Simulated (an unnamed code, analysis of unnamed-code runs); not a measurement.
## Reproducing a measured hyperfine coupling: Mn2+ on a Ca site in CaO

Subject: Mn2+ on a Ca site in CaO. Wanted: its hyperfine coupling, in one set-up (PBE, 32-site cell, PBE lattice, 420 eV, k: the single point 1/4 1/4 1/4 then 2x2x2 shifted 0.5 0.5 0.5, wide Gaussian smearing). The model is a cell of 32 host atoms with 1 Ca taken out and 1 Mn put in. The isotropic coupling follows from the spin density at the nucleus, the nuclear g-factor and the total spin.

What was measured. 55Mn, isotropic, printed as −80.8 10^-4 cm^-1: -242.2 MHz at 300 K, by EPR (room temperature) (quoted in “Parallel-mode EPR spectra of the hexaaqua manganese(II) Ion in tetrahedral symmetry”, 2024, Margrete Juel Henrichsen, Jesper Bendix, Høgni Weihe, quoting earlier work (1979)). The calculation is set beside it at the end.

Program: the unnamed code. Level of theory: plane-wave PAW DFT, PBE; relaxation of all atoms of a defect supercell. Results are calculated unless marked as measured.

## 1. The structure

The cell holds 32 atoms: 15 Ca, 1 Mn and 16 O. Cell: a = 8.367 Å, b = 8.367 Å, c = 8.367 Å, α = 109.5°, β = 109.5°, γ = 109.5°. It derives from CaO (space group Fm-3m). Nearest the centre at fractional (0.250, 0.500, 0.250): Mn7 at 0.00 Å, O18 at 2.42 Å, O28 at 2.42 Å, O27 at 2.42 Å, O19 at 2.42 Å, O22 at 2.42 Å, O24 at 2.42 Å, Ca2 at 3.42 Å.

The host's primitive cell comes from a first run (plane-wave PAW DFT, PBE; relaxation of the host's cell and atoms): vectors of 3.416, 3.416 and 3.416 Å. That is 14.09 Å³ an atom. The supercell is built on it.

## 2. Relaxation, charge 0

Every later number rests on the structure around the defect, so the atoms are relaxed at the host's lattice first.

Input file relax/input.yaml:

```yaml
relax:
  f_tol: 0.02
  max_steps: 80
  escape_saddle: false
crystal:
  lattice:
    - [-4.83077861, 4.83077861, 4.83077861]
    - [4.83077861, -4.83077861, 4.83077861]
    - [4.83077861, 4.83077861, -4.83077861]
  atoms:
    - { symbol: Ca, position: [0.0, 0.0, 0.0] }
    - { symbol: Ca, position: [0.0, 0.25, 0.75] }
    - { symbol: Ca, position: [0.0, 0.5, 0.5] }
    - { symbol: Ca, position: [0.0, 0.75, 0.25] }
    - { symbol: Ca, position: [0.25, 0.0, 0.75] }
    - { symbol: Ca, position: [0.25, 0.25, 0.5] }
    - { symbol: Mn, position: [0.25, 0.5, 0.25], spin: 5.0 }
    - { symbol: Ca, position: [0.25, 0.75, 0.0] }
    - { symbol: Ca, position: [0.5, 0.0, 0.5] }
    - { symbol: Ca, position: [0.5, 0.25, 0.25] }
    - { symbol: Ca, position: [0.5, 0.5, 0.0] }
    - { symbol: Ca, position: [0.5, 0.75, 0.75] }
    - { symbol: Ca, position: [0.75, 0.0, 0.25] }
    - { symbol: Ca, position: [0.75, 0.25, 0.0] }
    - { symbol: Ca, position: [0.75, 0.5, 0.75] }
    - { symbol: Ca, position: [0.75, 0.75, 0.5] }
    - { symbol: O, position: [0.0, 0.0, 0.5] }
    - { symbol: O, position: [0.0, 0.25, 0.25] }
    - { symbol: O, position: [0.0, 0.5, 0.0] }
    - { symbol: O, position: [0.0, 0.75, 0.75] }
    - { symbol: O, position: [0.25, 0.0, 0.25] }
    - { symbol: O, position: [0.25, 0.25, 0.0] }
    - { symbol: O, position: [0.25, 0.5, 0.75] }
    - { symbol: O, position: [0.25, 0.75, 0.5] }
    - { symbol: O, position: [0.5, 0.0, 0.0] }
    - { symbol: O, position: [0.5, 0.25, 0.75] }
    - { symbol: O, position: [0.5, 0.5, 0.5] }
    - { symbol: O, position: [0.5, 0.75, 0.25] }
    - { symbol: O, position: [0.75, 0.0, 0.75] }
    - { symbol: O, position: [0.75, 0.25, 0.5] }
    - { symbol: O, position: [0.75, 0.5, 0.25] }
    - { symbol: O, position: [0.75, 0.75, 0.0] }
basis:
  ecutwfc: 420
  xc_grid: 2
hamiltonian:
  xc: pbe
kpoints:
  mp_grid: { grid: [1, 1, 1], shift: [0.25, 0.25, 0.25] }
magnetization:
  spin_polarized: true
  initial_magnetization: 5
  spin_locking: { lock_magnetization: hard }
scf:
  occupations: { method: gaussian, width: 1.0 }
  max_iter: 100
output:
  forces: true
checkpoint:
  write: "../relax.run"
  compress: false
  write_wavefunctions: true
  write_every: 100000
```

Started as:

```sh
$ dft run input.yaml --threads 2 --pin off --max-ram 3768MiB --backend cpu --events-out ev --progress --plain --runs-dir out
```

Numbers of over 12 decimals in the logs are rounded to 6 here.

What it wrote:

```text
[... repeated set-up lines and file paths are left out, and long positions are rounded to six places ...]
band count auto-derived: 178 (N_el = 261.0; filled up to band 133; 165 by the electrons, moments and atoms)
Engine: dft, x86_64-unknown-linux-gnu
Pseudopotentials: kind: paw
Pseudopotential: Ca, paw, valence charge 10, recommended cutoff 420 eV (normal), Ca.paw
Pseudopotential: Mn, paw, valence charge 15, recommended cutoff 420 eV (normal), Mn.paw
Pseudopotential: O, paw, valence charge 6, recommended cutoff 420 eV (normal), O.paw
Functional definition: PBE
  parameter kappa = 0.804
  parameter beta = 0.066725
  exchange = pbe_x(kappa = kappa, mu = beta*pi^2/3)
  correlation = pbe_c(beta = beta)
Crystal: 32 atoms, lattice volume = 450.932 Å³
Basis set: ecut = 420 eV, 8781 PW (Γ), exchange–correlation on 120×120×120 points (8 copies of the dense FFT grid, shifted against one another)
Bands: 178, of which v1, the nominal top of the filled ones, is band 131 counted from 1 (130 counted from 0)
Symmetry: 48 space group operations
Space group: Im-3m (ITA 229), of the structure as read, at distance tolerance 7.7e-5 Å
Magnetic group: BNS 229.140 (UNI 1642), of the structure as read, at distance tolerance 7.7e-5 Å
k-points: 1
Non-local potential: Ca, projectors of the file, l = 0: 3, l = 1: 2, l = 2: 2
Non-local potential: Mn, projectors of the file, l = 0: 3, l = 1: 2, l = 2: 3, l = 3: 1
Non-local potential: O, projectors of the file, l = 0: 2, l = 1: 2, l = 2: 1
PAW form: soft (Blöchl's): semilocal exchange-correlation on the pseudo side does not see the compensation charge
PAW one-centre angular grid: Ca, 110 points (default); XC on 64 Gauss nodes
PAW one-centre angular grid: Mn, 590 points (default); XC on 64 Gauss nodes
PAW one-centre angular grid: O, 110 points (default); XC on 64 Gauss nodes
Initial density: superposition of atomic densities (chi_scale 0.1, normalization cell, long waves kept (reshape's long-wave potential 0.02 eV rms))
Starting moments: Σ|m| = 5 μB on 1 of 32 sites
Initial wavefunctions: pseudopotential atomic-orbital guess
Functional: x = pbe(κ = 0.804, μ = 0.219515), c = pbe(β = 0.066725)
SCF iter   1: F=—  HF=-40294.531728 eV  |F-HF|=—  |Δ(HF+E_count)|=         —  Δρ=5.50e-2 (↑5.50e-2 ↓5.48e-2)  dr2=5.22e1  dr2_m=5.33e-2  M=5.000 μB ∫|m|=5.009 μB  β_m=0.30  ethr=3.10e-3  ⟨swp⟩=11.0  Hψ=1942  notcnv=0
preconditioner: auto → Resta (q_TF=auto, 2.491 Å⁻¹)  ε∞=3.5  [insulator: Δε(μ)=2.798 eV  Ē_g=16.460 eV  σ=1.000 eV  W_gap=0.94  n_scr=134 (ndim 8)  ℏωp=26.1 eV  f_vac=0.000  D(μ)=0.90/eV (n_scr^D=0)  ε∞_Penn≈3.5]
spin=Collinear: Resta preconditioning applied to the charge; magnetization (m = ρ↑ − ρ↓) channel mixes plain (no charge-response kernel on spin).
SCF iter   2: F=—  HF=-40284.187568 eV  |F-HF|=—  |Δ(HF+E_count)|=    1.03e1  Δρ=1.92e-2 (↑1.92e-2 ↓1.88e-2)  dr2=7.72e0  dr2_m=9.17e-3  M=5.000 μB ∫|m|=5.010 μB  β_m=0.35  ethr=3.10e-3  ⟨swp⟩=3.0  Hψ=787  notcnv=0
SCF iter   3: F=—  HF=-40282.872902 eV  |F-HF|=—  |Δ(HF+E_count)|=    1.31e0  Δρ=1.11e-2 (↑1.09e-2 ↓1.11e-2)  dr2=2.70e0  dr2_m=4.82e-3  M=5.000 μB ∫|m|=5.023 μB  β_m=0.59  ethr=2.96e-3  ⟨swp⟩=2.5  Hψ=526  notcnv=0
SCF iter   4: F=—  HF=-40282.766793 eV  |F-HF|=—  |Δ(HF+E_count)|=   1.06e-1  Δρ=3.54e-3 (↑3.54e-3 ↓3.39e-3)  dr2=1.73e-1  dr2_m=1.54e-3  M=5.000 μB ∫|m|=5.042 μB  β_m=0.67  ethr=1.03e-3  ⟨swp⟩=2.0  Hψ=607  notcnv=0
SCF iter   5: F=—  HF=-40282.834572 eV  |F-HF|=—  |Δ(HF+E_count)|=         —  Δρ=2.22e-3 (↑2.22e-3 ↓2.17e-3)  dr2=7.27e-2  dr2_m=1.24e-3  M=5.000 μB ∫|m|=5.049 μB  β_m=0.67  ethr=6.62e-5  ⟨swp⟩=2.0  Hψ=606  notcnv=0  defer=1
Mixer restart at iter 5: flushing history
SCF iter   6: F=—  HF=-40282.841129 eV  |F-HF|=—  |Δ(HF+E_count)|=   6.56e-3  Δρ=1.70e-3 (↑1.70e-3 ↓1.65e-3)  dr2=4.08e-2  dr2_m=2.69e-5  M=5.000 μB ∫|m|=5.051 μB  β_m=0.56  ethr=2.79e-5  ⟨swp⟩=2.0  Hψ=552  notcnv=0  defer=1
SCF iter   7: F=—  HF=-40282.835026 eV  |F-HF|=—  |Δ(HF+E_count)|=   6.10e-3  Δρ=4.57e-4 (↑4.40e-4 ↓4.57e-4)  dr2=3.48e-3  dr2_m=4.68e-5  M=5.000 μB ∫|m|=5.051 μB  β_m=0.78  ethr=1.56e-5  ⟨swp⟩=2.0  Hψ=473  notcnv=0  defer=1
SCF iter   8: F=—  HF=-40282.839231 eV  |F-HF|=—  |Δ(HF+E_count)|=   4.20e-3  Δρ=2.12e-4 (↑2.12e-4 ↓1.12e-4)  dr2=3.38e-4  dr2_m=1.59e-5  M=5.000 μB ∫|m|=5.053 μB  β_m=0.67  ethr=1.33e-6  ⟨swp⟩=2.0  Hψ=576  notcnv=0  defer=1
SCF iter   9: F=—  HF=-40282.839311 eV  |F-HF|=—  |Δ(HF+E_count)|=   8.05e-5  Δρ=5.85e-5 (↑5.85e-5 ↓2.98e-5)  dr2=2.02e-5  dr2_m=1.93e-6  M=5.000 μB ∫|m|=5.053 μB  β_m=0.67  ethr=1.30e-7  ⟨swp⟩=2.0  Hψ=630  notcnv=0  defer=1
SCF iter  10: F=-40282.839322 eV  HF=-40282.839322 eV  |F-HF|=2.29e-7  |Δ(HF+E_count)|=   1.07e-5  Δρ=1.59e-5 (↑1.59e-5 ↓1.22e-5)  dr2=2.24e-6  dr2_m=1.34e-7  M=5.000 μB ∫|m|=5.053 μB  ethr=3.83e-9  ⟨swp⟩=1.0  Hψ=993  notcnv=0
SCF 1 converged in 10 iterations: F = -40282.839322 eV  dr2 = 2.24e-6
  greatest PAW one-centre occupation: 1.004 electrons in one spin orbital (limit 2), on the Mn atom at site 6 (counted from 0), in its partial waves of l = 1
relax step   1: F+E_penalty+E_count = -40282.83932153 eV  Δ(F+E_penalty+E_count) = +0.000e0 eV  max|allowed force component| = 2.811e-1 eV/Å  Δτ_max = 0.0000 Å  (10 SCF iters, dr2 threshold 1.00e-5 eV, accepted)
[... the SCF cycles and remarks between the steps are left out from here to the last step ...]
relax step   2: F+E_penalty+E_count = -40282.90259494 eV  Δ(F+E_penalty+E_count) = -6.327e-2 eV  max|allowed force component| = 9.350e-2 eV/Å  Δτ_max = 0.0389 Å  (7 SCF iters, dr2 threshold 4.94e-6 eV, accepted)
relax step   3: F+E_penalty+E_count = -40282.90618827 eV  Δ(F+E_penalty+E_count) = -3.593e-3 eV  max|allowed force component| = 6.762e-2 eV/Å  Δτ_max = 0.0137 Å  (7 SCF iters, dr2 threshold 5.46e-7 eV, accepted)
relax step   4: F+E_penalty+E_count = -40282.90797209 eV  Δ(F+E_penalty+E_count) = -1.784e-3 eV  max|allowed force component| = 1.197e-3 eV/Å  Δτ_max = 0.0068 Å  (6 SCF iters, dr2 threshold 5.06e-7 eV, accepted)
iter 1 solved again at ethr=1.72e-11 eV; its pass at ethr=3.10e-3 eV (dr2=4.49e-8 eV) is discarded
SCF iter   1: F=—  HF=-40282.907972 eV  |F-HF|=—  |Δ(HF+E_count)|=         —  Δρ=3.63e-6 (↑3.63e-6 ↓1.33e-6)  dr2=4.43e-8  dr2_m=1.01e-8  M=5.000 μB ∫|m|=5.051 μB  β_m=0.65  ethr=1.72e-11  ⟨swp⟩=1.0  Hψ=1017  notcnv=0
SCF iter   2: F=-40282.907972 eV  HF=-40282.907972 eV  |F-HF|=3.88e-9  |Δ(HF+E_count)|=   8.05e-9  Δρ=8.57e-7 (↑8.57e-7 ↓7.50e-7)  dr2=6.03e-9  dr2_m=6.83e-10  M=5.000 μB ∫|m|=5.051 μB  ethr=1.70e-11  ⟨swp⟩=1.0  Hψ=994  notcnv=0
SCF 5 converged in 2 iterations: F = -40282.907972 eV  dr2 = 6.03e-9
relax step   5: F+E_penalty+E_count = -40282.90797216 eV  Δ(F+E_penalty+E_count) = -7.368e-8 eV  max|allowed force component| = 1.199e-3 eV/Å  Δτ_max = 0.0000 Å  (2 SCF iters, accepted)
NSCF: frozen V_eff on 1 k-points
the band table was solved once a step of the walk had ended and its energy, with any forces and stress, was formed, with the checks that follow a solve (1535 applications of the Hamiltonian). They found nothing against the state; [...]
SCF converged after 2 iterations
Magnetization: 5.0000 μB (133.0000 up, 128.0000 down)
Absolute magnetization: 5.0529 μB (∫|ρ↑−ρ↓|, with the PAW one-centre terms)
Spin contamination: 0.0088 ħ² per cell (⟨S²⟩ above its minimum at these occupations)
Per-site moments (μB) at R_I (Å): [(0.000181851, 0.989636), (0.000181851, 0.989636), (0.000181851, 0.989636), [... 29 left out ...]
Free energy (F): -40282.907972 eV
Harris-Foulkes:  -40282.907972 eV  (|F-HF|=3.88e-9)
Internal energy: -40282.834828 eV  (E = F + TS)
E sigma→0 (E₀):  -40282.871400 eV
Entropy (-TS):   -0.073145 eV (-2.286 meV/atom)
Fermi energy:    10.048785 (↑ 10.663542, ↓ 9.256382) eV
--- Per-component energies (eV) ---
  E_band       = -1881.550774
  E_kinetic    = 7299.953458
  E_local      = -16279.895364  (includes V_loc(G=0)·N_el)
  E_nonlocal   = 1973.704118
  E_hartree    = 5612.854808
  E_xc         = -3379.757663
  E_vxc        = -4255.278638  (∫ρ·V_xc dr)
  E_paw        = -16708.823860  (= ΣΔE_a)
  E_vpaw       = -1845.780732  (= ΣTr[D̂ρ^β])
  E_aug_tail   = 0.038112  (compensation charges beyond the density's cutoff)
  E_ewald      = -18800.908437
  E_smearing   = -0.073145  (= −TS)
  E_closure    = -0.000000  (closes the sum)
  Σ components = -40282.907972   (vs F -40282.907972, Δ=0.00e0)
--- Forces (eV/Å), atoms counted from 1 ---
  atom   1  Ca     0.00054734     0.00000000     0.00054734
  atom   2  Ca     0.00054734     0.00054734     0.00000000
  atom   3  Ca    -0.00054734    -0.00000000     0.00054734
  atom   4  Ca    -0.00054734     0.00054734     0.00000000
  atom   5  Ca     0.00000000     0.00000000    -0.00000000
  atom   6  Ca     0.00000000    -0.00054734     0.00054734
  atom   7  Mn     0.00000000    -0.00000000    -0.00000000
  atom   8  Ca    -0.00000000     0.00054734    -0.00054734
  atom   9  Ca    -0.00054734    -0.00000000    -0.00054734
  atom  10  Ca     0.00054734    -0.00054734     0.00000000
  atom  11  Ca     0.00054734     0.00000000    -0.00054734
  atom  12  Ca    -0.00054734    -0.00054734     0.00000000
  atom  13  Ca    -0.00000000    -0.00000000     0.00000000
  atom  14  Ca    -0.00000000     0.00054734     0.00054734
  atom  15  Ca    -0.00000000    -0.00000000    -0.00000000
  atom  16  Ca     0.00000000    -0.00054734    -0.00054734
  atom  17  O     -0.00000000     0.00000000     0.00000000
  atom  18  O      0.00000000     0.00000000     0.00119915
  atom  19  O      0.00000000     0.00119915     0.00000000
  atom  20  O     -0.00000000    -0.00000000     0.00000000
  atom  21  O      0.00000000    -0.00000000    -0.00000000
  atom  22  O      0.00119915    -0.00000000     0.00000000
  atom  23  O      0.00000000     0.00000000     0.00000000
  atom  24  O     -0.00119915     0.00000000     0.00000000
  atom  25  O      0.00000000     0.00000000    -0.00000000
  atom  26  O     -0.00000000    -0.00000000    -0.00000000
  atom  27  O     -0.00000000    -0.00119915     0.00000000
  atom  28  O     -0.00000000     0.00000000    -0.00119915
  atom  29  O     -0.00000000     0.00000000     0.00000000
  atom  30  O     -0.00000000    -0.00000000    -0.00000000
  atom  31  O      0.00000000     0.00000000     0.00000000
  atom  32  O      0.00000000     0.00000000    -0.00000000
  max |Σ_I F_I| component: 6.51e-19 eV/Å
--- Band table (eV) ---
  k-point 0 ↑: bands = ["-71.7624", "-40.5196", "-40.5196", "-40.5196", [... 170 left out ...] "16.0551", "16.0551", "16.0853", "16.1875"]
  k-point 0 ↓: bands = ["-66.8793", "-35.7300", "-35.7300", "-35.7300", [... 170 left out ...] "16.0803", "16.0803", "16.1350", "16.1902"]
--- Relaxed structure (5 steps of the walk, 5 accepted, 0 SCFs on fresh bases) ---
  F+E_penalty+E_count = -40282.90797216 eV   max|allowed force component| = 1.199e-3 eV/Å
  atoms:
    - { symbol: Ca, position: [0.001703, 0.003406, 0.001703] }
    - { symbol: Ca, position: [0.001703, 0.251703, 0.753406] }
    - { symbol: Ca, position: [0.001703, 0.5, 0.498297] }
    - { symbol: Ca, position: [0.001703, 0.748297, 0.250000] }
    - { symbol: Ca, position: [0.250000, 0.0, 0.75] }
    - { symbol: Ca, position: [0.25, 0.251703, 0.498297] }
    - { symbol: Mn, position: [0.250000, 0.5, 0.25] }
    - { symbol: Ca, position: [0.250000, 0.748297, 0.001703] }
    - { symbol: Ca, position: [0.498297, -0.003406, 0.498297] }
    - { symbol: Ca, position: [0.498297, 0.251703, 0.25] }
    - { symbol: Ca, position: [0.498297, 0.5, 0.001703] }
    - { symbol: Ca, position: [0.498297, 0.748297, 0.746594] }
    - { symbol: Ca, position: [0.75, 0.0, 0.250000] }
    - { symbol: Ca, position: [0.753406, 0.251703, 0.001703] }
    - { symbol: Ca, position: [0.75, 0.500000, 0.750000] }
    - { symbol: Ca, position: [0.746594, 0.748297, 0.498297] }
    - { symbol: O, position: [0.0, 0.0, 0.5] }
    - { symbol: O, position: [0.004747, 0.254747, 0.25] }
    - { symbol: O, position: [0.004747, 0.5, 0.004747] }
    - { symbol: O, position: [0, 0.75, 0.75] }
    - { symbol: O, position: [0.25, 0, 0.25] }
    - { symbol: O, position: [0.25, 0.254747, 0.004747] }
    - { symbol: O, position: [0.250000, 0.5, 0.75] }
    - { symbol: O, position: [0.250000, 0.745253, 0.495253] }
    - { symbol: O, position: [0.5, 0.0, 0.0] }
    - { symbol: O, position: [0.5, 0.250000, 0.75] }
    - { symbol: O, position: [0.495253, 0.5, 0.495253] }
    - { symbol: O, position: [0.495253, 0.745253, 0.250000] }
    - { symbol: O, position: [0.75, 0, 0.75] }
    - { symbol: O, position: [0.750000, 0.250000, 0.500000] }
    - { symbol: O, position: [0.75, 0.5, 0.250000] }
    - { symbol: O, position: [0.75, 0.75, 0] }
```

It took 18 s on 2 threads of Intel Xeon 6975P-C (Granite Rapids), shared host; peak memory 1.2 GiB.

The run converged, but on settings that a careful run would not use, so its numbers are not the defect's.

## 3. Contact spin densities

The relaxed structure is kept, and the final numbers are taken at the final level and k-points.

This step: plane-wave PAW DFT, PBE; single point of a defect supercell.

Input file point/input.yaml:

```yaml
crystal:
  lattice:
    - [-4.83077861, 4.83077861, 4.83077861]
    - [4.83077861, -4.83077861, 4.83077861]
    - [4.83077861, 4.83077861, -4.83077861]
  atoms:
    - { symbol: Ca, position: [0.001702956, 0.003405913, 0.001702956] }
    - { symbol: Ca, position: [0.001702956, 0.251702956, 0.753405913] }
[... 1 atom line left out ...]
    - { symbol: Ca, position: [0.001702956, 0.748297044, 0.25] }
[... 2 atom lines left out ...]
    - { symbol: Mn, position: [0.25, 0.5, 0.25], spin: 5.0 }
[... 2 atom lines left out ...]
    - { symbol: Ca, position: [0.498297044, 0.251702956, 0.25] }
[... 3 atom lines left out ...]
    - { symbol: Ca, position: [0.753405913, 0.251702956, 0.001702956] }
[... 1 atom line left out ...]
    - { symbol: Ca, position: [0.746594087, 0.748297044, 0.498297044] }
[... 1 atom line left out ...]
    - { symbol: O, position: [0.004747254, 0.254747254, 0.25] }
    - { symbol: O, position: [0.004747254, 0.5, 0.004747254] }
[... 2 atom lines left out ...]
    - { symbol: O, position: [0.25, 0.254747254, 0.004747254] }
[... 1 atom line left out ...]
    - { symbol: O, position: [0.25, 0.745252746, 0.495252746] }
[... 2 atom lines left out ...]
    - { symbol: O, position: [0.495252746, 0.5, 0.495252746] }
    - { symbol: O, position: [0.495252746, 0.745252746, 0.25] }
[... 3 atom lines left out ...]
    - { symbol: O, position: [0.75, 0.75, 0.0] }
basis:
  ecutwfc: 420
  xc_grid: 2
hamiltonian:
  xc: pbe
kpoints:
  mp_grid: { grid: [2, 2, 2], shift: [0.5, 0.5, 0.5] }
magnetization:
  spin_polarized: true
  initial_magnetization: 5
  spin_locking: { lock_magnetization: hard }
scf:
  occupations: { method: gaussian, width: 1.0 }
  max_iter: 100
output:
  forces: true
  efg: {}
  eigenvalues: true
checkpoint:
  read: "../relax.run"
```

What it wrote:

```text
[...]
Crystal: 32 atoms, lattice volume = 450.932 Å³
Basis set: ecut = 420 eV, 8781 PW (Γ), exchange–correlation on 120×120×120 points (8 copies of the dense FFT grid, shifted against one another)
Bands: 178, of which v1, the nominal top of the filled ones, is band 131 counted from 1 (130 counted from 0)
[... 1 set-up line as in the run before ...]
[...]
k-points: 2 of 8
[...]
Starting moments: Σ|m| = 5 μB on 1 of 32 sites; this step starts from the density that it was given
[...]
SCF iter   8: F=-40281.895201 eV  HF=-40281.895201 eV  |F-HF|=1.12e-8  |Δ(HF+E_count)|=   5.29e-8  Δρ=1.07e-6 (↑1.07e-6 ↓9.53e-7)  dr2=1.47e-8  dr2_m=8.57e-10  M=5.000 μB ∫|m|=5.045 μB  ethr=3.83e-11  ⟨swp⟩=2.0  Hψ=2364  notcnv=0
SCF 1 converged in 8 iterations: F = -40281.895201 eV  dr2 = 1.47e-8
[...]
SCF converged after 8 iterations
[...]
atom  14  Ca V_zz =    +0.327263   η = 0.8129   by run symmetry: allowed
[...]
atom  18  O  V_zz =    +2.946905   η = 0.0000   by run symmetry: allowed
[...]
atom  19  O  V_zz =    +2.946905   η = 0.0000   by run symmetry: allowed
[...]
atom  22  O  V_zz =    +2.946905   η = 0.0000   by run symmetry: allowed
[...]
atom  24  O  V_zz =    +2.946905   η = 0.0000   by run symmetry: allowed
[...]
atom  27  O  V_zz =    +2.946905   η = 0.0000   by run symmetry: allowed
[...]
atom  28  O  V_zz =    +2.946905   η = 0.0000   by run symmetry: allowed
[...]
--- Band table (eV) ---
[...]
[... further k-points left out ...]
[key lines of the parts left out:]
Magnetization: 5.0000 μB (133.0000 up, 128.0000 down)
Free energy (F): -40281.895201 eV
Fermi energy:    9.846779 (↑ 10.258861, ↓ 9.263433) eV
```

Run time: 9.8 s. Hardware: 2 threads; peak memory 1.3 GiB.

The column dr2 measures how far the density is from self-consistency, as an energy; F and HF (Harris–Foulkes) agree once it is small.

The run converged, but on settings that a careful run would not use, so its numbers are not the defect's.

## 4. Outcome

This set-up is not sound: a smearing of 1.0 eV fills levels on both sides of the Fermi level in part. For the record: 55Mn, isotropic: computed -126.4 MHz, measured -242.2 MHz; 115.9 MHz (48 %) smaller in size than the measurement.

[Logs are printed without paths, hosts, clocks, repeated set-up lines and the standing remarks that a program may print on its own settings, such as how far it seeks lower states.]

[Hosts, paths, dates, database ids (printed as entryN), source tags and the programs' standing remarks are cut or masked in the printed files.]

[For some hosts the program warned that the k-mesh of the response run may be too coarse for force constants and the static dielectric constant; such warnings are not shown here.]
